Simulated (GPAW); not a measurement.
CsBr (Pm-3m), treated twice.

The database entry behind the starting cell differs from later determinations by our own check (0.1 to 0.3 % short, probably kX units), so it need not match the best structure at ambient conditions.

```cif
data_structure
_symmetry_space_group_name_H-M 'P 1'
_symmetry_Int_Tables_number 1
_cell_length_a 4.2860
_cell_length_b 4.2860
_cell_length_c 4.2860
_cell_angle_alpha 90.000
_cell_angle_beta 90.000
_cell_angle_gamma 90.000
_cell_volume 78.73
loop_
_atom_site_label
_atom_site_type_symbol
_atom_site_fract_x
_atom_site_fract_y
_atom_site_fract_z
_atom_site_occupancy
Cs1 Cs 0.00000 0.00000 0.00000 1
Br2 Br 0.50000 0.50000 0.50000 1
```

The cell and positions come from the Crystallography Open Database and are kept as given unless a step says otherwise. Spin-orbit coupling is left out unless a run names it.

The first (GPAW, G0W0 on LDA, PAW, 4×4×4 mesh, 127 bands, screening to 80 eV, Godby-Needs plasmon pole) moved the gap on the mesh from 4.14 eV to 6.44 eV.

**Question.** What gap does the second give (GPAW, G0W0 on LDA, PAW, 4×4×4 mesh, 127 bands, screening to 80 eV, full frequency, Hilbert transform)?

6.46 eV, that is +0.02 eV from the first. These two treatments agree here; that need not hold for other pole counts or grids.

These stock PAW sets were not made for GW; the filled d or f shell of Br lies in the frozen core, which bears on start and correction.

In the G0W0 run levels were corrected at 1 k point alone, so a gap called «on the mesh» is the least over those, and an edge elsewhere would be missed.

Measured cost of this study's runs, whether or not they are used above (GPAW, LDA, CsBr, 2 atoms, k-mesh 4×4×4, cutoff 450 eV), all on 4 MPI ranks of Arm Neoverse V2, shared host:

| run | bands | screening cutoff | frequencies | wall time |
| --- | --- | --- | --- | --- |
| states at fixed density | 137 | – | – | 15 s |
| G0W0 | 127 | 80 eV | plasmon pole | 20 s |
| G0W0 | 127 | 80 eV | full frequency | 39 s |

Each time is that of one step. Some steps read the files of earlier runs, which need not all be listed here.

[Paths, hosts, dates, memory and timing lines, banners, echoed tables and standing remarks are left out of the program output.]

[Logs are printed without paths, hosts, clocks, repeated set-up lines and the standing remarks that a program may print on its own settings, such as how far it seeks lower states.]

[Runs of the session that timed out or met a known fault of the program may be left out.]

[Hosts, paths, dates, database ids (printed as entryN), source tags and the programs' standing remarks are cut or masked in the printed files.]
